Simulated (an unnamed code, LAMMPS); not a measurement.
## Gaps and forces of amorphous Ge (65 atoms) up the ladder of functionals

What does exact exchange change in amorphous Ge (65 atoms)?

Method: Kohn-Sham DFT, PBE, PAW (set soft_2), plane waves, in the unnamed code.

Most raw output is cut from this account.

In doubt: the hybrid run may have settled on a false gap or state (steps 4, 7), so the values of those runs are not to be relied on; a hybrid run on one k-point (steps 4, 7), which bears on gaps, levels and energies.

## (1) The structure

The cell holds 65 atoms: 65 Ge. Cell: a = 11.613 Å, b = 11.613 Å, c = 11.613 Å, α = 90.0°, β = 90.0°, γ = 90.0°. 65 atoms (65 Ge) placed at random at 5.01 g/cm³, melted at 3500 K for 10 ps at fixed volume with the Tersoff potential (Tersoff, Phys. Rev. B 39, 5566 (1989)). Quenched from 3500 K to 700 K at 5 K/ps and fixed volume, held 5 ps, then minimised at fixed cell.

What the set-up can't give: The quench rate of 5 K/ps is many orders above laboratory rates, so the cell is likely richer in defects and strain than a real sample. The network of bonds at the start is that of the classical potential that made the cell, and needn't be the one that DFT or experiment would give. Only the Γ point is sampled, in a cell whose shortest periodic width is 12 Å.

## (2) How the cell was made

A classical potential makes the cell, at a small fraction of what the same run would cost in DFT.

This step: classical MD, Tersoff potential (Tersoff, Phys. Rev. B 39, 5566 (1989)) (LAMMPS 22 Jul 2025 - Update 4).

File in.lmp:

```
# melt-quench of Ge65
units metal
atom_style atomic
boundary p p p
region box block 0 11.6126 0 11.6126 0 11.6126
create_box 1 box
mass 1 72.6300   # Ge
create_atoms 1 random 65 153676 NULL overlap 2.08 maxtry 2000
pair_style tersoff
pair_coeff * * SiCGe.tersoff Ge
neigh_modify delay 0 every 1 check yes
thermo_style custom step time temp pe press density
thermo_modify norm yes
timestep 0.001
thermo 100
min_style cg
minimize 1e-4 1e-4 200 2000
reset_timestep 0
velocity all create 3500 153677 mom yes dist gaussian
fix lim all nve/limit 0.05
fix lan all langevin 3500 3500 0.1 153678 zero yes
thermo 500
run 1000 post no
unfix lim
unfix lan
thermo 1666
fix md all nvt temp 3500 3500 0.1
run 10000 post no
unfix md
thermo 56000
fix md all nvt temp 3500 700 0.1
run 560000 post no
unfix md
thermo 2500
fix md all nvt temp 700 700 0.1
run 5000 post no
unfix md
thermo 100
min_style cg
minimize 0 1e-3 2000 20000
write_dump all custom glass.dump id type xs ys zs modify sort id
```

Launch:

```
> lmp -in in.lmp -log none -nocite
```

## (3) Plane-wave single point

The first run fixes the reference, at a cutoff of 420 eV.

File input.yaml:

```yaml
crystal:
  lattice:
    - [11.6126, 0.0, 0.0]
    - [0.0, 11.6126, 0.0]
    - [0.0, 0.0, 11.6126]
  atoms:
    - { symbol: Ge, position: [0.4964, 0.86399, 0.5051] }
    - { symbol: Ge, position: [0.39934, 0.45156, 0.36212] }
    - { symbol: Ge, position: [0.6435, 0.20767, 0.4852] }
    - { symbol: Ge, position: [0.2908, 0.81978, 0.50853] }
    - { symbol: Ge, position: [0.48786, 0.93515, 0.18235] }
    - { symbol: Ge, position: [0.05405, 0.21555, 0.29541] }
    - { symbol: Ge, position: [0.02263, 0.09729, 0.92126] }
    - { symbol: Ge, position: [0.51466, 0.34641, 0.05674] }
[... 53 atom lines left out ...]
    - { symbol: Ge, position: [0.65145, 0.01183, 0.06514] }
    - { symbol: Ge, position: [0.04654, 0.02486, 0.40196] }
    - { symbol: Ge, position: [0.28592, 0.22713, 0.51207] }
    - { symbol: Ge, position: [0.27502, 0.62373, 0.57474] }
kpoints:
  mp_grid: { grid: [1, 1, 1] }
hamiltonian:
  xc: pbe
scf:
  occupations: { method: gaussian, width: 0.025 }
output:
  forces: true
  stress: true
  populations: true
  dos:
    method: { smearing: { sigma: 0.08 } }
    de: 0.1
    projected: { site_lists: { Ge: [Ge] } }
  eigenvalues: true
  write_density: true
  write_potential: true
  volumetric_format: npy
```

Launch:

```
> dft run input.yaml --threads 4 --pin off --max-ram 15872MiB --backend cpu --events-out ev --progress --plain --runs-dir out
```

Run time: 38 s. Hardware: 4 threads of Arm Neoverse V2, shared host; peak memory 2.3 GiB.

The run gave:

```
free energy                                      : -279159.0310 eV
free energy per atom                             : -4294.7543 eV/atom
SCF cycles                                       : 14
pressure                                         : 1.18 GPa
r.m.s. force component                           : 0.214 eV/Å
longest force                                    : 0.7705 eV/Å
Fermi energy                                     : 7.597 eV
gap (highest filled to lowest empty level) : 0.1903 eV
spilling of the projection                       : 0.001644
```

The r.m.s. force component of 0.21 eV/Å and the pressure of 1.2 GPa set the scale for the differences below.

## (4) Functional HSE06

HSE06 mixes in a quarter of exact exchange at short range, which counters self-interaction, at a higher cost.

This step: Kohn-Sham DFT, HSE06, PAW (set soft_2), plane waves (unnamed code).

Changes to input.yaml since step 3:

```diff
@@ -10,3 +10,3 @@
 hamiltonian:
-  xc: pbe
+  xc: hse06
 scf:
@@ -22,4 +22 @@
   eigenvalues: true
-  write_density: true
-  write_potential: true
-  volumetric_format: npy
```

Wall time 13 min (4 threads); peak memory 5.8 GiB; 49 min of CPU time.

The program notes that the gap may close elsewhere in the zone, the gap was narrow in the semilocal warm-up, the exchange threshold is loose for the stress and the SCF threshold is loose for the stress.

Forces differ from the reference by 74 meV/Å r.m.s., 35 % of their size; the pressure by -2.4 GPa and the gap by +0.20 eV. It took 13 min and 39 cycles; the reference's time can't be set against it, since the two runs asked for unlike analyses.

Read from the output:

* free energy: -279212.3263 eV
* free energy per atom: -4295.5742 eV/atom
* SCF cycles: 39
* pressure: -1.194 GPa
* r.m.s. force component: 0.2284 eV/Å
* longest force: 0.7382 eV/Å
* Fermi energy: 7.56 eV
* gap (highest filled to lowest empty level): 0.3926 eV
* spilling of the projection: 0.001724

Length of the force by element and coordination:

```csv
element,coordination,atoms,mean length of the force (eV/Å),spread,least,most
Ge,all,65,0.361,0.163,0.0733,0.738
Ge,4,56,0.337,0.155,0.0733,0.738
Ge,5,8,0.495,0.128,0.234,0.640
Ge,6,1,0.610,0,0.610,0.610
```

The mean of these charges, 0.024 e, is only the charge that the projection spills.

Löwdin charges by element and coordination (they lack the spilled electrons, 0.024 e an atom on average):

```csv
element,coordination,atoms,mean charge (e),spread,least,most
Ge,all,65,0.0241,0.0311,-0.0704,0.114
Ge,4,56,0.0288,0.0278,-0.0168,0.114
Ge,5,8,-0.0098,0.0338,-0.0704,0.0523
Ge,6,1,0.0314,0,0.0314,0.0314
```

States in the cell by windows of 1 eV, zero at the Fermi level; the larger projections on atomic orbitals stand beside the total:

```csv
from (eV),to (eV),total,Ge p,Ge s
-18,-14,0.0,0.0,0.0
-14,-13,3.1,0.3,2.8
-13,-12,16.7,4.3,12.3
-12,-11,19.8,5.6,14.1
-11,-10,16.0,5.0,10.9
-10,-9,17.0,5.4,11.5
-9,-8,17.9,6.9,11.0
-8,-7,14.9,6.9,8.0
-7,-6,10.7,5.6,5.0
-6,-5,12.4,7.4,4.9
-5,-4,18.1,16.5,1.5
-4,-3,29.0,26.3,2.5
-3,-2,38.9,36.2,2.4
-2,-1,31.1,29.4,1.4
-1,0,14.3,12.3,1.8
0,1,15.4,11.0,3.9
1,2,22.6,15.2,6.1
2,3,32.5,23.0,6.6
3,4,33.2,23.8,5.2
4,5,39.6,28.2,4.5
```

The curve was stored every 0.100 eV, coarse against its broadening of 0.08 eV, so these counts are rough.

The stored curve holds about 260 of the 910 electrons; the rest, give or take the few that broadening carries across the Fermi level, lie in deeper levels below its range.

The levels nearest the highest filled one (over half full), pooled over k-points and spins:

```csv
level less the highest filled one (eV),occupation
-0.660,2
-0.453,2
-0.315,2
-0.213,2
-0.134,2
0,2
0.393,0
0.432,0
0.609,0
0.708,0
0.928,0
1.04,0
```

## (5) Functional r2SCAN (500 eV)

The meta-GGA r2SCAN uses the kinetic energy density as well as the density and its gradient. Besides, the cutoff goes from 420 to 500 eV.

This step: Kohn-Sham DFT, r2SCAN, PAW (set soft_2), plane waves (unnamed code).

Changes to input.yaml since step 4:

```diff
@@ -10,3 +10,3 @@
 hamiltonian:
-  xc: hse06
+  xc: r2scan
 scf:
```

Wall time 78 s (4 threads); peak memory 4.8 GiB.

Forces differ from the reference by 81 meV/Å r.m.s., 38 % of their size; the pressure by -2.5 GPa and the gap by +0.038 eV. It took 78 s and 13 cycles; the reference's time can't be set against it, since the two runs asked for unlike analyses.

## (6) Functional LDA

LDA has no gradient correction and tends to overbind.

This step: Kohn-Sham DFT, LDA, PAW (set soft_2), plane waves (unnamed code).

Changes to input.yaml since step 5:

```diff
@@ -10,3 +10,3 @@
 hamiltonian:
-  xc: r2scan
+  xc: lda
 scf:
```

Run time: 31 s. Hardware: 4 threads; peak memory 2.2 GiB; 2 min of CPU time.

Forces differ from the reference by 60 meV/Å r.m.s., 28 % of their size; the pressure by -4.3 GPa and the gap by -0.012 eV.

## (7) Functional PBE0

PBE0 mixes in a quarter of exact exchange at all ranges.

This step: Kohn-Sham DFT, PBE0, PAW (set soft_2), plane waves (unnamed code).

Changes to input.yaml since step 6:

```diff
@@ -10,3 +10,3 @@
 hamiltonian:
-  xc: lda
+  xc: pbe0
 scf:
```

Elapsed: 15 min, on 4 threads; peak memory 5.8 GiB; 57 min of CPU time.

Forces differ from the reference by 83 meV/Å r.m.s., 39 % of their size; the pressure by -2.6 GPa and the gap by +0.80 eV. It took 15 min and 44 cycles; the reference's time can't be set against it, since the two runs asked for unlike analyses.

## (8) Functional PBEsol

PBEsol restores the gradient expansion of exchange for slowly varying densities and usually gives shorter bonds in solids than PBE.

This step: Kohn-Sham DFT, PBEsol, PAW (set soft_2), plane waves (unnamed code).

Changes to input.yaml since step 7:

```diff
@@ -10,3 +10,3 @@
 hamiltonian:
-  xc: pbe0
+  xc: pbesol
 scf:
```

The job ended after 34 s (4 threads; peak memory 2.3 GiB; 2.2 min of CPU time).

Forces differ from the reference by 28 meV/Å r.m.s., 13 % of their size; the pressure by -2.7 GPa and the gap by -0.010 eV.

## (9) A run with a doubtful setting

The input is spoilt on purpose; the run shows how that looks.

This step: Kohn-Sham DFT, PBE, PAW (set soft_2), plane waves (unnamed code).

input.yaml, the sections that differ from step 8:

```yaml
hamiltonian:
  xc: pbe
scf:
  occupations: { method: gaussian, width: 0.025 }
  mixing: { algorithm: broyden, beta: 1.0, ndim: 1, preconditioner: none }
  max_iter: 75
output:
  forces: true
# crystal, kpoints: as in step 8
```

Wall time 2.1 min (4 threads); peak memory 2.1 GiB.

Residual by cycle:

cycle, log10 residual and a bar from the least value:
```
        1       -0.2 
        2        1.3 ########
        3        0.4 ###
        4        1.5 #########
        5        1.7 ###########
        6        3.3 ###################
        7        3.4 ####################
        8        5.3 ##############################
        9        5.3 ##############################
```

The run was cut off at its time limit.

After 9 cycles the residual stands at 1.8e5.

The change made on purpose: scf.mixing.algorithm = "broyden", scf.mixing.beta = 1.0, scf.mixing.ndim = 1 and scf.mixing.preconditioner = "none".

## (10) Cost against change

Differences are against the plane-wave reference (Kohn-Sham DFT, PBE, PAW (set soft_2), plane waves), whose r.m.s. force component is 0.214 eV/Å. Times are for 4 threads of Arm Neoverse V2, shared host. The reference's time includes grids, which some other runs skip.

```csv
run,"Δ force, r.m.s. (meV/Å)",share of r.m.s. force (%),Δ pressure (GPa),Δ gap (eV),cycles,time,host memory (GiB)
reference,-,-,-,-,14,38 s,2.3
functional HSE06,74.2,34.6,-2.37,0.202,39,13 min,5.8
functional r2SCAN (500 eV),81.4,38.1,-2.52,0.038,13,78 s,4.8
functional LDA,59.8,27.9,-4.29,-0.012,13,31 s,2.2
functional PBE0,83.2,38.9,-2.61,0.800,44,15 min,5.8
functional PBEsol,27.9,13.0,-2.69,-0.0104,14,34 s,2.3
```

## (11) What the reference run shows

The comparisons rest on this run, so its electronic structure is set out here.

Neighbours are counted within 2.98 Å (Ge-Ge).

Length of the force by element and coordination:

```csv
element,coordination,atoms,mean length of the force (eV/Å),spread,least,most
Ge,all,65,0.344,0.137,0.0863,0.770
Ge,4,56,0.337,0.142,0.0863,0.770
Ge,5,8,0.380,0.0895,0.223,0.493
Ge,6,1,0.489,0,0.489,0.489
```

The mean of these charges, 0.023 e, is only the charge that the projection spills.

Löwdin charges by element and coordination (they lack the spilled electrons, 0.023 e an atom on average):

```csv
element,coordination,atoms,mean charge (e),spread,least,most
Ge,all,65,0.023,0.0271,-0.0522,0.106
Ge,4,56,0.0274,0.0243,-0.0149,0.106
Ge,5,8,-0.0081,0.0267,-0.0522,0.0487
Ge,6,1,0.0261,0,0.0261,0.0261
```

Density of states as counts of states in windows of 1 eV (from the Fermi level), total and the larger projections:

```csv
from (eV),to (eV),total,Ge p,Ge s
-10,-9,17.0,5.0,11.9
-9,-8,19.3,6.0,13.2
-8,-7,19.4,7.2,12.2
-7,-6,14.7,6.6,8.0
-6,-5,15.1,7.8,7.2
-5,-4,9.0,5.5,3.4
-4,-3,30.5,28.1,2.2
-3,-2,35.4,32.3,2.9
-2,-1,42.2,39.5,2.3
-1,0,21.0,18.7,2.0
0,1,20.7,15.0,5.0
1,2,26.0,18.3,6.4
2,3,37.5,27.4,6.8
3,4,36.6,27.2,4.7
4,5,42.4,30.9,4.2
```

The curve was stored every 0.100 eV, coarse against its broadening of 0.08 eV, so these counts are rough.

Between -25 and -10 eV lie 687 more states.

The levels nearest the highest filled one (over half full), pooled over k-points and spins:

```csv
level less the highest filled one (eV),occupation
-0.492,2
-0.341,2
-0.234,2
-0.158,2
-0.0735,2
0,2
0.190,0
0.244,0
0.394,0
0.425,0
0.601,0
0.719,0
```

Valence density in the bc plane at fractional x = 0.499, with atoms of Ge within 0.2 Å of it. It is the smooth field of the valence electrons, not physical close to the nuclei.

Values in e/Å³, 13 rows by 16 columns, each cell a mean:
```
 0  0  1  0  0  0  0  0  0  0  0  0  0  0  0  0
 0  0  0  0  0  0  0  0  0  0  0  0  0  0  0  0
 0  0  0  0  0  0  0  0  0  1  0  0  0  0  0  0
 0  0  0  0  0  0  0  0  0  0  0  0  1  4  1  0
 0  0  0  0  0  0  0  0  1  4  0  0  0  1  0  0
 0  0  0  0  1 14  5  0  2 11  1  0  0  2  2  0
 0  0  0  0  0  1  1  0  0  0  0  0  0 11  9  0
 1  1  0  0  0  0  0  0  0  0  0  0  0  0  0  0
 1  1  0  0  0  0  0  0  0  1  1  0  0  0  0  0
 0  0  0  0  0  0  0  0  1  7  2  0  0  0  1  1
 0  0  0  0  0  0  0  0  0  0  0  1  1  0  7 12
 0  0  0  0  0  4  1  0  0  0  0 14  8  0  1  1
 0  0  0  0  1 11  2  0  0  0  0  1  1  0  0  0
```
Columns run along b (11.6 Å), rows up along c (11.6 Å). Atoms in or near the plane, at fractional coordinates: Ge at (0.86, 0.51), Ge at (0.94, 0.18), Ge at (0.35, 0.06), Ge at (0.73, 0.11), Ge at (0.35, 0.56), Ge at (0.57, 0.59).

Electrostatic potential energy in the bc plane at fractional x = 0.499, with atoms of Ge within 0.2 Å of it. With pseudopotentials it is smooth inside the atoms' cores, unlike the true potential.

Ten even steps from '0' (-29 eV) to '9' (11 eV), each cell a mean:
```
999864578876788999999999999999999
999865578999887789999999999999999
999887789999876578888999999999999
999999999999987778766789999999999
999999999999999888633589988788999
999999999999999998755689863236899
999999999999999999888899841014899
999999999999999998767899852126899
999999999875578974112689987678999
999999998620026862000489998767899
999999998400015873002589986311479
999999999731137887667889984000168
888999999977788999999888885100268
545799999999999999999888898655787
212689999999998889998899999999985
324789999999998888655789999999986
777899999999999886200269999999988
899999999999999986100268999997657
689999999999999998533578899973002
489999999999999999888874347861000
689999999876679999999730003773112
899999998520137999999730002788667
999999998400026999999863236899999
999987788621148999999998788999999
```
Columns run along b (11.6 Å; values clipped at the 3rd and 97th percentile), rows up along c (11.6 Å). Atoms in or near the plane, at fractional coordinates: Ge at (0.86, 0.51), Ge at (0.94, 0.18), Ge at (0.35, 0.06), Ge at (0.73, 0.11), Ge at (0.35, 0.56), Ge at (0.57, 0.59).

Löwdin charges run from -0.05 to +0.11 e, about a mean that is the spilled charge alone. Within 0.4 eV of the Fermi level the largest share is Ge p (82 % of the projected weight).

## (12) Distances and neighbours

Bonds and neighbours are counted at the geometry of the runs.

Density 5.01 g/cm³, 24.09 Å³ an atom.

Pair distribution function in bins of 0.2 Å:

```csv
r (Å),total
2.40,2.79
2.60,2.86
2.80,0.54
3.00,0.12
3.20,0.09
3.40,0.18
3.60,0.55
3.80,1.44
4.00,2.02
4.20,1.79
4.40,1.31
4.60,0.91
4.80,0.82
5.00,0.78
5.20,0.84
5.40,0.75
5.60,0.97
```

Bonds by pair of elements; cutoffs follow the first minimum of g(r), held within bounds set by covalent radii, and pairs that aren't listed don't count as bonded:

```csv
pair A-B,cutoff (Å),bonds,mean length (Å),spread (Å),shortest (Å),B about A,A about B
Ge-Ge,2.98,135,2.54,0.1,2.40,4.15,4.15
```

How many atoms have how many bonded neighbours:

```csv
element,mean,4,5,6
Ge,4.15,56,8,1
```

Rings of the network by King's shortest-path rule, up to 12 atoms, one path for each pair of neighbours; H, halogens, alkali and alkaline-earth atoms are left out, and the last column divides by all other atoms, bonded or not:

```csv
ring size (atoms),rings,per network atom
3,1,0.015
4,5,0.077
5,42,0.646
6,55,0.846
7,25,0.385
8,2,0.031
```

The first maximum of g(r) stands at about 2.5 Å. Counting bonds as in the table, 86 % of Ge atoms have 4 bonded neighbours. Rings of 6 atoms are the most common (42 % of those counted); sizes run from 3 to 8.

A closer look about Ge23, which has 5 bonded neighbours where the commonest count for Ge is 4: 18 atoms, nearest first, numbered in the order of the input, with positions taken from that point.

```csv
atom,x,y,z,distance (Å),bonds,Löwdin charge (e),Fx,Fy,Fz (eV/Å)
Ge23,0.00,0.00,0.00,0.00,5,-0.02,0.15,-0.44,0.17
Ge10,-1.66,-1.73,0.98,2.59,4,0.01,0.37,-0.05,-0.13
Ge58,-0.94,-0.29,-2.39,2.59,4,0.08,0.45,-0.20,0.52
Ge30,1.17,-2.10,-1.04,2.62,4,0.05,-0.03,0.35,0.07
Ge41,1.21,1.06,2.15,2.68,4,0.03,-0.06,-0.08,-0.27
Ge17,-0.33,2.61,-0.97,2.80,4,0.01,0.00,-0.08,0.04
Ge43,3.20,-0.87,-1.89,3.82,4,0.01,-0.28,0.22,-0.22
Ge46,-3.54,-0.27,1.49,3.85,4,0.03,0.01,-0.19,0.20
Ge60,-2.73,1.93,2.10,3.95,4,0.03,0.11,0.16,0.14
Ge45,-0.75,1.57,3.63,4.02,4,0.01,-0.15,-0.16,0.11
Ge36,1.95,3.45,-0.72,4.03,4,0.02,0.05,0.28,-0.14
Ge49,-0.89,-2.87,-2.78,4.09,6,0.03,0.03,-0.18,0.45
Ge39,3.42,1.68,-1.76,4.20,4,0.00,0.13,-0.26,-0.01
Ge8,-0.57,-2.94,2.99,4.23,4,-0.01,0.02,0.23,0.00
Ge33,0.42,1.07,-4.08,4.24,4,0.02,0.05,-0.04,-0.06
Ge65,-3.36,0.28,-2.60,4.26,4,0.03,-0.27,-0.30,-0.12
Ge53,-2.27,3.62,0.22,4.28,4,0.02,0.10,0.19,0.29
Ge42,2.36,3.21,1.70,4.33,4,0.01,0.46,0.02,-0.03
```

The column of bonds counts only the pairs Ge-Ge within 2.98 Å; other neighbours, such as metal atoms beside each other in a compound, aren't counted, and periodic images can show an atom twice.

## (13) Summary of results

```yaml
free_energy_per_atom: -4294.7543 eV/atom
pressure: 1.18 GPa
r_m_s_force_component: 0.214 eV/Å
spacing_of_highest_filled_and_lowest_empty_level: 0.1903 eV
wall_time_of_the_7_dft_runs: 32 min
```

What this shows: In order of size, the gap is 0.178 eV (LDA), 0.180 eV (PBEsol), 0.190 eV (PBE), 0.228 eV (r2SCAN), 0.393 eV (HSE06) and 0.990 eV (PBE0). Among the changes of functional, dispersion, potentials or spin set against this reference that can be judged, functional r2SCAN (500 eV) moves the forces most, by 81 meV/Å r.m.s. (38 %). Left aside here: functional HSE06 (74 meV/Å) and functional PBE0 (83 meV/Å).

Filled and empty levels are parted by 0.190 eV (at Γ alone); a semilocal functional tends to put such gaps too low. In a disordered cell it changes from sample to sample, and tail or defect levels can set it. Counting bonds as in the table, 86 % of Ge atoms have 4 bonded neighbours.

**Limits.** The geometry was minimised with a classical potential after classical dynamics and isn't relaxed at this level: its force components are 0.21 eV/Å r.m.s.

[Logs are printed without paths, hosts, clocks, repeated set-up lines and the standing remarks that a program may print on its own settings, such as how far it seeks lower states.]

[Hosts, paths, dates, database ids (printed as entryN), source tags and the programs' standing remarks are cut or masked in the printed files.]
